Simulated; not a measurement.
# K2RbCoF6 (Fm-3m): G0W0 levels on several kinds of atomic data

Aim: G0W0 levels of K2RbCoF6 (Fm-3m) at Γ with PAW set soft_1, hard PAW, norm-conserving and all-electron data.

Program: an electronic-structure code. Level of theory: G0W0 on PBE, plane waves, several kinds of atomic data. Results are calculated unless marked as measured.

In doubt: one-shot GW on d or f shells is unsure, so the values of those runs are not to be relied on.

### 1. The starting structure

Symmetry: Fm-3m, No. 225, cubic system. The conventional cell has a = 8.955 Å, b = 8.955 Å, c = 8.955 Å, α = 90.00°, β = 90.00°, γ = 90.00°. Nearest to K lie 12 F at 3.19 Å. Rb has 6 F at 2.61 Å nearest. Nearest to Co lie 6 F at 1.87 Å. F has 1 Co at 1.87 Å and 1 Rb at 2.61 Å and 4 K at 3.19 Å nearest. Farther neighbours and most contacts between anions are not listed.

The cell and positions are those that the Materials Project relaxed with its own functionals (PBE, PBE+U or r2SCAN), kept fixed.

### 2. PAW set soft_1 data

Now the one-shot GW correction: screening in the RPA, then the self-energy of the levels asked for. This step takes PAW set soft_1 files.

This step: G0W0 on PBE, plane waves, PAW; PAW set soft_1.

input.yaml reads:

```yaml
crystal:
  lattice:
    - [0.0, 4.4773684629, 4.4773684629]
    - [4.4773684629, 0.0, 4.4773684629]
    - [4.4773684629, 4.4773684629, 0.0]
  atoms:
    - { symbol: K, position: [0.75, 0.75, 0.75] }
    - { symbol: K, position: [0.25, 0.25, 0.25] }
    - { symbol: Rb, position: [0.5, 0.5, 0.5] }
    - { symbol: Co, position: [0.0, 0.0, 0.0] }
    - { symbol: F, position: [0.791258, 0.208742, 0.208742] }
    - { symbol: F, position: [0.208742, 0.208742, 0.791258] }
    - { symbol: F, position: [0.208742, 0.791258, 0.791258] }
    - { symbol: F, position: [0.208742, 0.791258, 0.208742] }
    - { symbol: F, position: [0.791258, 0.208742, 0.791258] }
    - { symbol: F, position: [0.791258, 0.791258, 0.208742] }
kpoints:
  mp_grid: { grid: [2, 2, 2] }
hamiltonian:
  xc: pbe
  pseudopotentials: { kind: paw, paw: { folder: soft_1 } }
scf:
  occupations: { method: fixed }
gw:
  n_empty_bands: 748
  ecut_chi: 150.0
  qp_bands: [v6, c3]
  qp_kpoints: [[0, 0, 0]]
  screening: { model: contour_deformation }
```

Command:

```sh
$ dft run input.yaml --threads 2 --pin off --max-ram 92160MiB --backend cuda --events-out ev --progress --plain --runs-dir out --devices 1 --max-vram 13GiB
```

Numbers of over 12 decimals in the logs are rounded to 6 here.

What it wrote:

```text
GPUs: using 1 of 1 available (devices: 1).
Engine: dft, x86_64-unknown-linux-gnu
Pseudopotentials: kind: paw
Pseudopotential: K, paw, valence charge 9, recommended cutoff 420 eV (normal), soft_1/K.paw
Pseudopotential: Rb, paw, valence charge 9, recommended cutoff 420 eV (normal), soft_1/Rb.paw
Pseudopotential: Co, paw, valence charge 17, recommended cutoff 420 eV (normal), soft_1/Co.paw
Pseudopotential: F, paw, valence charge 7, recommended cutoff 420 eV (normal), soft_1/F.paw
Functional definition: PBE
  parameter kappa = 0.804
  parameter beta = 0.066725
  exchange = pbe_x(kappa = kappa, mu = beta*pi^2/3)
  correlation = pbe_c(beta = beta)
device memory: the entry about to start is reckoned to put 2.6 GiB on a device that reports 45.7 GiB free (of which the cap on the GPU budget leaves the run 13.0 GiB)
GPU FFT provider: cuFFT
GPU libraries: cuBLAS 13.8.2, cuFFT 12.4.0, cuSOLVER 12.3.4
Crystal: 10 atoms, lattice volume = 179.514 Å³
Basis set: ecut = 420 eV, 3479 PW (Γ)
Bands: 53, of which v1, the nominal top of the filled ones, is band 43 counted from 1 (42 counted from 0)
Symmetry: 48 space group operations
Space group: Fm-3m (ITA 225), of the structure as read, at distance tolerance 5.6e-5 Å
k-points: 3 of 8
Non-local potential: K, projectors of the file, l = 0: 3, l = 1: 2, l = 2: 2
Non-local potential: Rb, projectors of the file, l = 0: 3, l = 1: 2, l = 2: 2
Non-local potential: Co, projectors of the file, l = 0: 3, l = 1: 2, l = 2: 3, l = 3: 1
Non-local potential: F, projectors of the file, l = 0: 2, l = 1: 2, l = 2: 1
PAW form: soft (Blöchl's): semilocal exchange-correlation on the pseudo side does not see the compensation charge
PAW one-centre angular grid: K, 110 points (default); XC on 64 Gauss nodes
PAW one-centre angular grid: Rb, 110 points (default); XC on 64 Gauss nodes
PAW one-centre angular grid: Co, 590 points (default); XC on 64 Gauss nodes
PAW one-centre angular grid: F, 110 points (default); XC on 64 Gauss nodes
Initial density: superposition of atomic densities (chi_scale 0.1, normalization cell, long waves kept (reshape's long-wave potential 0.03 eV rms))
Initial wavefunctions: pseudopotential atomic-orbital guess
GPU buffer pool allocated for 91125 grid points (all kernels)
GPU transforms: local potential and band sums: pruned to the plane-wave sphere, on 45×45×45
Functional: x = pbe(κ = 0.804, μ = 0.219515), c = pbe(β = 0.066725)
SCF iter   1: F=—  HF=-16349.572209 eV  |F-HF|=—  |Δ(HF+E_count)|=         —  Δρ=3.23e-1  dr2=1.49e2  ethr=3.10e-3  ⟨swp⟩=4.0  Hψ=520  notcnv=0  defer=22
preconditioner: auto → Resta (q_TF=auto, 2.413 Å⁻¹)  ε∞=4.2  [insulator: Δε(μ)=0.021 eV  Ē_g=13.176 eV  n_scr=50 (ndim 8)  ℏωp=23.5 eV  f_vac=0.031  ε∞_Penn≈4.2]
SCF iter   2: F=—  HF=-16376.894662 eV  |F-HF|=—  |Δ(HF+E_count)|=    2.73e1  Δρ=5.75e-1  dr2=5.81e2  ethr=3.10e-3  ⟨swp⟩=5.0  Hψ=537  notcnv=0  defer=14  recentre
SCF iter   3: F=—  HF=-16328.824485 eV  |F-HF|=—  |Δ(HF+E_count)|=    4.81e1  Δρ=7.75e-2  dr2=9.70e0  ethr=3.10e-3  ⟨swp⟩=3.0  Hψ=458  notcnv=0  defer=22
SCF iter   4: F=—  HF=-16327.185989 eV  |F-HF|=—  |Δ(HF+E_count)|=    1.64e0  Δρ=3.27e-2  dr2=1.63e0  ethr=3.10e-3  ⟨swp⟩=2.0  Hψ=274  notcnv=0  defer=24
SCF iter   5: F=—  HF=-16326.821908 eV  |F-HF|=—  |Δ(HF+E_count)|=   3.64e-1  Δρ=1.66e-2  dr2=3.61e-1  ethr=1.89e-3  ⟨swp⟩=2.0  Hψ=306  notcnv=0  defer=24
SCF iter   6: F=—  HF=-16326.818850 eV  |F-HF|=—  |Δ(HF+E_count)|=   3.06e-3  Δρ=4.80e-3  dr2=5.05e-2  ethr=4.20e-4  ⟨swp⟩=2.0  Hψ=198  notcnv=0  defer=24
SCF iter   7: F=—  HF=-16326.820441 eV  |F-HF|=—  |Δ(HF+E_count)|=   1.59e-3  Δρ=2.96e-3  dr2=1.81e-2  ethr=5.88e-5  ⟨swp⟩=2.7  Hψ=191  notcnv=0  defer=24
SCF iter   8: F=—  HF=-16326.818288 eV  |F-HF|=—  |Δ(HF+E_count)|=   2.15e-3  Δρ=1.02e-3  dr2=2.66e-3  ethr=2.10e-5  ⟨swp⟩=2.0  Hψ=158  notcnv=0  defer=24
SCF iter   9: F=—  HF=-16326.817464 eV  |F-HF|=—  |Δ(HF+E_count)|=   8.24e-4  Δρ=2.83e-4  dr2=3.04e-4  ethr=3.10e-6  ⟨swp⟩=2.0  Hψ=212  notcnv=0  defer=24
SCF iter  10: F=—  HF=-16326.817382 eV  |F-HF|=—  |Δ(HF+E_count)|=   8.18e-5  Δρ=1.04e-4  dr2=1.99e-5  ethr=3.54e-7  ⟨swp⟩=2.0  Hψ=203  notcnv=0  defer=24
SCF iter  11: F=—  HF=-16326.817387 eV  |F-HF|=—  |Δ(HF+E_count)|=   4.88e-6  Δρ=2.21e-5  dr2=8.19e-7  ethr=2.31e-8  ⟨swp⟩=2.0  Hψ=224  notcnv=0  defer=18
SCF iter  12: F=—  HF=-16326.817388 eV  |F-HF|=—  |Δ(HF+E_count)|=   4.85e-7  Δρ=2.30e-5  dr2=6.92e-7  ethr=9.53e-10  ⟨swp⟩=2.0  Hψ=272  notcnv=0  defer=22
SCF iter  13: F=-16326.817388 eV  HF=-16326.817388 eV  |F-HF|=2.74e-8  |Δ(HF+E_count)|=   7.30e-8  Δρ=5.50e-6  dr2=4.33e-8  ethr=1.16e-10  ⟨swp⟩=10.0  Hψ=758  notcnv=0
SCF 1 converged in 13 iterations: F = -16326.817388 eV  dr2 = 4.33e-8
[...]
device memory: the entry about to start is reckoned to put 3.2 GiB on a device that reports 45.6 GiB free (of which the cap on the GPU budget leaves the run 13.0 GiB)
NSCF: frozen V_eff on 3 k-points
[...]
device memory: the entry about to start is reckoned to put 4.3 GiB on a device that reports 45.2 GiB free (of which the cap on the GPU budget leaves the run 13.0 GiB)
NSCF: frozen V_eff on 3 k-points
G₀W₀ screening: q 1/3
[... further progress lines ...]
device memory: the entry about to start is reckoned to put 1.1 GiB on a device that reports 41.8 GiB free (of which the cap on the GPU budget leaves the run 13.0 GiB)
NSCF: frozen V_eff on 1 k-points
device memory: the entry about to start is reckoned to put 1.1 GiB on a device that reports 41.8 GiB free (of which the cap on the GPU budget leaves the run 13.0 GiB)
NSCF: frozen V_eff on 1 k-points
SCF converged after 13 iterations
Free energy (F): -16326.817388 eV
Harris-Foulkes:  -16326.817388 eV  (|F-HF|=2.74e-8)
Internal energy: -16326.817388 eV  (E = F + TS)
E sigma→0 (E₀):  -16326.817388 eV
Fermi energy:    3.875347 eV
--- Per-component energies (eV) ---
  E_band       = -986.709158
  E_kinetic    = 2164.063882
  E_local      = -11191.032128  (includes V_loc(G=0)·N_el)
  E_nonlocal   = 1167.884410
  E_hartree    = 4562.619978
  E_xc         = -950.101768
  E_vxc        = -1172.184480  (∫ρ·V_xc dr)
  E_paw        = -6982.522163  (= ΣΔE_a)
  E_vpaw       = -1080.667634  (= ΣTr[D̂ρ^β])
  E_aug_tail   = 0.004105  (compensation charges beyond the density's cutoff)
  E_ewald      = -5097.733704
  E_smearing   = -0.000000  (= −TS)
  E_closure    = 0.000000  (closes the sum)
  Σ components = -16326.817388   (vs F -16326.817388, Δ=0.00e0)
--- Band table (eV) ---
  k-point 0: bands = [... 39 lower, 1.3343, 3.7889, 3.7889, 3.7889, 5.5000, 5.5000, 7.4958, 10.4743, ... 6 higher]
  k-point 1: bands = [... 39 lower, 1.2689, 3.8220, 3.8415, 3.8415, 5.6531, 5.6531, 9.2916, 9.5115, ... 6 higher]
  k-point 2: bands = [... 39 lower, 1.3262, 3.7612, 3.8753, 3.8753, 5.4413, 5.5086, 9.5673, 10.1020, ... 6 higher]
--- G₀W₀: contour deformation, 7 samples at zero and on the imaginary axis and 1 off it, 8 q-points, 748 empty bands' worth ---
  eigenvalues of the whole cell's RPA ε∞ on this k-mesh (on a slab, of 1 + 4πα/V) = 2.1788, 2.1788, 2.1788; static W/v taken at q = 0 is 0.458978
  bands read: the sum over 791 bands ends inside a degenerate multiplet in 2 slots, whose members it reads at an even weight; the widest, k=0: bands 791 to 793 (counted from 1) at 1/3 each
  `?` marks the rows in doubt; gw_qp.tsv's column doubts and the gw_qp event give each row's grounds
    ik  band        ε_KS         Σx   Σc(E_QP)       V_xc       Z   E_QP_lin       E_QP  E_QP is
     0    38      1.3343   -31.9937     6.1969   -23.9166  0.7424    -0.6268    -0.5459  root
     0    39      1.3343   -31.9937     6.1969   -23.9166  0.7424    -0.6268    -0.5459  root
     0    40      1.3343   -31.9937     6.1969   -23.9166  0.7424    -0.6268    -0.5459  root
     0    41      3.7889   -41.8966     8.1141   -32.7000  0.6959     2.6519     2.7064  root
     0    42      3.7889   -41.8966     8.1141   -32.7000  0.6959     2.6519     2.7064  root
     0    43      3.7889   -41.8966     8.1141   -32.7000  0.6959     2.6519     2.7064  root
     0    44      5.5000   -23.7460    -6.2495   -32.3793  0.7233     7.9871     7.8837  root ?
     0    45      5.5000   -23.7460    -6.2495   -32.3793  0.7233     7.9871     7.8837  root ?
     0    46      7.4958    -4.6329    -3.1493    -8.6768  0.8720     8.3975     8.3904  root
```

Run time: 11 s. Hardware: 1 × NVIDIA H100 80GB HBM3 (shared by 6 runs) with 2 threads of AMD EPYC 7R13 (Zen 3), shared host; peak memory 1.5 GiB; 9.2 s of CPU time.

The column dr2 measures how far the density is from self-consistency, as an energy; F and HF (Harris–Foulkes) agree once it is small.

This step gave:

- bands summed: 791
- RPA ε∞ on this mesh (eigenvalues): 2.179, 2.179, 2.179
- plane waves in the screening matrix: 725
- q-points in the mesh: 8
- least direct G0W0 gap on the computed points: 5.177 eV

### 3. Hard PAW data

This step: G0W0 on PBE, plane waves, PAW.

Changes to input.yaml since step 2:

```diff
@@ -20,3 +20,3 @@
   xc: pbe
-  pseudopotentials: { kind: paw, paw: { folder: soft_1 } }
+  pseudopotentials: { kind: paw, source: dft }
 scf:
```

What it wrote:

```text
GPUs: using 1 of 1 available (devices: 1).
[...]
GPU FFT provider: cuFFT
GPU libraries: cuBLAS 13.8.2, cuFFT 12.4.0, cuSOLVER 12.3.4
Crystal: 10 atoms, lattice volume = 179.514 Å³
Basis set: ecut = 1050 eV, 13803 PW (Γ)
Bands: 53, of which v1, the nominal top of the filled ones, is band 43 counted from 1 (42 counted from 0)
[... 1 set-up line left out ...]
[...]
k-points: 3 of 8
[...]
GPU buffer pool allocated for 373248 grid points (all kernels)
[...]
SCF iter   1: F=—  HF=-16355.329318 eV  |F-HF|=—  |Δ(HF+E_count)|=         —  Δρ=2.99e-1  dr2=1.39e2  ethr=3.10e-3  ⟨swp⟩=5.3  Hψ=560  notcnv=0  defer=22
[...]
SCF iter  12: F=-16333.259226 eV  HF=-16333.259226 eV  |F-HF|=2.48e-8  |Δ(HF+E_count)|=   9.68e-8  Δρ=4.78e-6  dr2=3.65e-8  ethr=1.16e-10  ⟨swp⟩=16.0  Hψ=1140  notcnv=0
SCF 1 converged in 12 iterations: F = -16333.259226 eV  dr2 = 3.65e-8
[...]
NSCF: frozen V_eff on 3 k-points
[...]
G₀W₀ screening: q 1/3
[... further progress lines ...]
[...]
SCF converged after 12 iterations
Free energy (F): -16333.259226 eV
[...]
Internal energy: -16333.259226 eV  (E = F + TS)
E sigma→0 (E₀):  -16333.259226 eV
Fermi energy:    3.877638 eV
[...]
--- Band table (eV) ---
  k-point 0: bands = [... 39 lower, 1.3410, 3.7911, 3.7911, 3.7911, 5.5042, 5.5042, 7.4978, 10.4779, ... 6 higher]
  k-point 1: bands = [... 39 lower, 1.2756, 3.8243, 3.8438, 3.8438, 5.6572, 5.6572, 9.2932, 9.5149, ... 6 higher]
  k-point 2: bands = [... 39 lower, 1.3330, 3.7635, 3.8776, 3.8776, 5.4459, 5.5128, 9.5700, 10.1054, ... 6 higher]
[...]
0    38      1.3410   -31.9923     6.1646   -23.9114  0.7423    -0.6597    -0.5753  root
     0    39      1.3410   -31.9923     6.1646   -23.9114  0.7423    -0.6597    -0.5753  root
     0    40      1.3410   -31.9923     6.1646   -23.9114  0.7423    -0.6597    -0.5753  root
     0    41      3.7911   -41.8952     8.0456   -32.6903  0.6961     2.5652     2.6318  root
     0    42      3.7911   -41.8952     8.0456   -32.6903  0.6961     2.5652     2.6318  root
     0    43      3.7911   -41.8952     8.0456   -32.6903  0.6961     2.5652     2.6318  root
     0    44      5.5042   -23.7490    -6.3266   -32.3638  0.7230     7.8860     7.7924  root
     0    45      5.5042   -23.7490    -6.3266   -32.3638  0.7230     7.8860     7.7924  root
     0    46      7.4978    -4.6071    -3.1578    -8.6452  0.8721     8.3849     8.3781  root
```

Wall time 16 s (1 × NVIDIA H100 80GB HBM3 (shared by 6 runs) with 2 threads); peak memory 2.3 GiB.

This step gave:

* bands summed: 791
* RPA ε∞ on this mesh (eigenvalues): 2.179, 2.179, 2.179
* plane waves in the screening matrix: 725
* q-points in the mesh: 8
* least direct G0W0 gap on the computed points: 5.161 eV

### 4. Norm-conserving data

This step: G0W0 on PBE, plane waves, norm-conserving pseudopotentials.

Changes to input.yaml since step 3:

```diff
@@ -20,3 +20,3 @@
   xc: pbe
-  pseudopotentials: { kind: paw, source: dft }
+  pseudopotentials: { kind: nc }
 scf:
```

What it wrote:

```text
GPUs: using 1 of 1 available (devices: 1).
[...]
GPU FFT provider: cuFFT
GPU libraries: cuBLAS 13.8.2, cuFFT 12.4.0, cuSOLVER 12.3.4
Crystal: 10 atoms, lattice volume = 179.514 Å³
Basis set: ecut = 1320 eV, 19579 PW (Γ)
Bands: 53, of which v1, the nominal top of the filled ones, is band 43 counted from 1 (42 counted from 0)
[... 1 set-up line left out ...]
[...]
k-points: 3 of 8
[...]
0    42      3.9740   -41.8651     8.1032   -32.6838  0.6908     2.8140     2.8960  root ?
     0    43      3.9740   -41.8651     8.1032   -32.6838  0.6908     2.8140     2.8960  root ?
     0    44      5.4848   -23.8543    -6.2555   -32.4115  0.7204     7.8821     7.7865  root
     0    45      5.4848   -23.8543    -6.2555   -32.4115  0.7204     7.8821     7.7865  root
     0    46      7.5736    -4.6085    -3.1614    -8.6485  0.8711     8.4592     8.4523  root
[key lines of the parts left out:]
SCF converged after 12 iterations
Free energy (F): -10546.011870 eV
Fermi energy:    4.059798 eV
```

It took 17 s on 1 × NVIDIA H100 80GB HBM3 (shared by 6 runs) with 2 threads; peak memory 2.5 GiB; 18 s of CPU time.

Numbers from this step:

| Item | Value |
| --- | --- |
| bands summed | 791 |
| RPA ε∞ on this mesh (eigenvalues) | 2.189, 2.189, 2.189 |
| plane waves in the screening matrix | 725 |
| least direct G0W0 gap on the computed points | 4.891 eV |

### 5. All-electron data

This step: G0W0 on PBE, plane waves, all-electron datasets made for the crystal.

Changes to input.yaml since step 4:

```diff
@@ -20,3 +20,3 @@
   xc: pbe
-  pseudopotentials: { kind: nc }
+  pseudopotentials: { kind: all_electron }
 scf:
```

What it wrote:

```text
GPUs: using 1 of 1 available (devices: 1).
[...]
GPU FFT provider: cuFFT
GPU libraries: cuBLAS 13.8.2, cuFFT 12.4.0, cuSOLVER 12.3.4
Crystal: 10 atoms, lattice volume = 179.514 Å³
Basis set: ecut = 2805 eV, 60495 PW (Γ), exchange–correlation on 240×240×240 points (8 copies of the dense FFT grid, shifted against one another)
Bands: 94, of which v1, the nominal top of the filled ones, is band 78 counted from 1 (77 counted from 0)
[...]
0    77      4.9095   -41.8809     8.0482   -32.6936  0.6962     3.7010     3.7705  root ?
     0    78      4.9095   -41.8809     8.0482   -32.6936  0.6962     3.7010     3.7705  root ?
     0    79      6.6264   -23.7415    -6.3236   -32.3735  0.7232     9.0277     8.9348  root
     0    80      6.6264   -23.7415    -6.3236   -32.3735  0.7232     9.0277     8.9348  root
     0    81      8.6181    -4.6098    -3.1537    -8.6485  0.8723     9.5100     9.5031  root
[key lines of the parts left out:]
SCF converged after 12 iterations
Free energy (F): -168129.662759 eV
Fermi energy:    4.996121 eV
```

Run time: 47 s. Hardware: 1 × NVIDIA H100 80GB HBM3 (shared by 6 runs) with 2 threads; peak memory 6.4 GiB.

This step gave:

* bands summed: 826
* RPA ε∞ on this mesh (eigenvalues): 2.180, 2.180, 2.180
* plane waves in the screening matrix: 725
* least direct G0W0 gap on the computed points: 5.164 eV

### 6. The levels at Γ

PBE levels at Γ, in eV from the top filled level at Γ, which need not be the valence top:

| band | PAW set soft_1 | hard PAW | norm-conserving | all-electron |
| --- | --- | --- | --- | --- |
| v6 | -2.455 | -2.450 | -2.550 | -2.447 |
| v5 | -2.455 | -2.450 | -2.550 | -2.447 |
| v4 | -2.455 | -2.450 | -2.550 | -2.447 |
| v3 | 0.000 | 0.000 | 0.000 | 0.000 |
| v2 | 0.000 | 0.000 | 0.000 | 0.000 |
| v1 | 0.000 | 0.000 | 0.000 | 0.000 |
| c1 | 1.711 | 1.713 | 1.511 | 1.717 |
| c2 | 1.711 | 1.713 | 1.511 | 1.717 |
| c3 | 3.707 | 3.707 | 3.600 | 3.709 |

G0W0 levels at Γ, in eV from the top filled level at Γ, which need not be the valence top:

| band | PAW set soft_1 | hard PAW | norm-conserving | all-electron |
| --- | --- | --- | --- | --- |
| v6 | -3.252 | -3.207 | -3.359 | -3.219 |
| v5 | -3.252 | -3.207 | -3.359 | -3.219 |
| v4 | -3.252 | -3.207 | -3.359 | -3.219 |
| v3 | 0.000 | 0.000 | 0.000 | 0.000 |
| v2 | 0.000 | 0.000 | 0.000 | 0.000 |
| v1 | 0.000 | 0.000 | 0.000 | 0.000 |
| c1 | 5.177 | 5.161 | 4.891 | 5.164 |
| c2 | 5.177 | 5.161 | 4.891 | 5.164 |
| c3 | 5.684 | 5.746 | 5.556 | 5.733 |

Times are wall times on 1 × NVIDIA H100 80GB HBM3 (shared by 6 runs) with 2 threads of AMD EPYC 7R13 (Zen 3), shared host, good to a factor of about two.

| data | cutoff (eV) | plane waves | electrons | time | host memory (GiB) |
| --- | --- | --- | --- | --- | --- |
| PAW set soft_1 | 420 | 3479 | 86.0 | 11 s | 1.5 |
| hard PAW | 1050 | 13803 | 86.0 | 16 s | 2.3 |
| norm-conserving | 1320 | 19579 | 86.0 | 17 s | 2.5 |
| all-electron | 2805 | 60495 | 156.0 | 47 s | 6.4 |

### 7. Summary of results

| Quantity | Value |
| --- | --- |
| PAW set soft_1 | direct gap at Γ 5.18 eV (start 1.71 eV) |
| hard PAW | direct gap at Γ 5.16 eV (start 1.71 eV) |
| norm-conserving | direct gap at Γ 4.89 eV (start 1.51 eV) |
| all-electron | direct gap at Γ 5.16 eV (start 1.72 eV) |
| settings | 2×2×2 mesh, 748 empty bands, screening to 150 eV |

Against the all-electron run, the direct G0W0 gap at Γ differs by +0.01 eV (PAW set soft_1), −0.004 eV (hard PAW) and −0.27 eV (norm-conserving), and the starting gap by −0.01, −0.004 and −0.21 eV. The largest difference in any level is −0.27 eV, for c1 on norm-conserving data. All runs share mesh, empty bands and screening cutoff, which are modest; harder data converge more slowly in bands, so part of the differences is basis error. The runs have no spin polarisation. For a closed low-spin shell that is the natural state; where a d or f shell is open it is a constraint, and the gap is then not the crystal's own. With d states at the gap, one-shot GW leans hard on its start. The many-body steps are scalar-relativistic: spin-orbit coupling is not in them.

[Paths, hosts, dates, memory and timing lines, banners, echoed tables and standing remarks are left out of the program output.]

[Logs are printed without paths, hosts, clocks, repeated set-up lines and the standing remarks that a program may print on its own settings, such as how far it seeks lower states.]

[Runs of the session that timed out or met a known fault of the program may be left out.]

[Cells called generated may have been cut or substituted from an entry of the Crystallography Open Database or the Materials Project.]

[Hosts, paths, dates, database ids (printed as entryN), source tags and the programs' standing remarks are cut or masked in the printed files.]
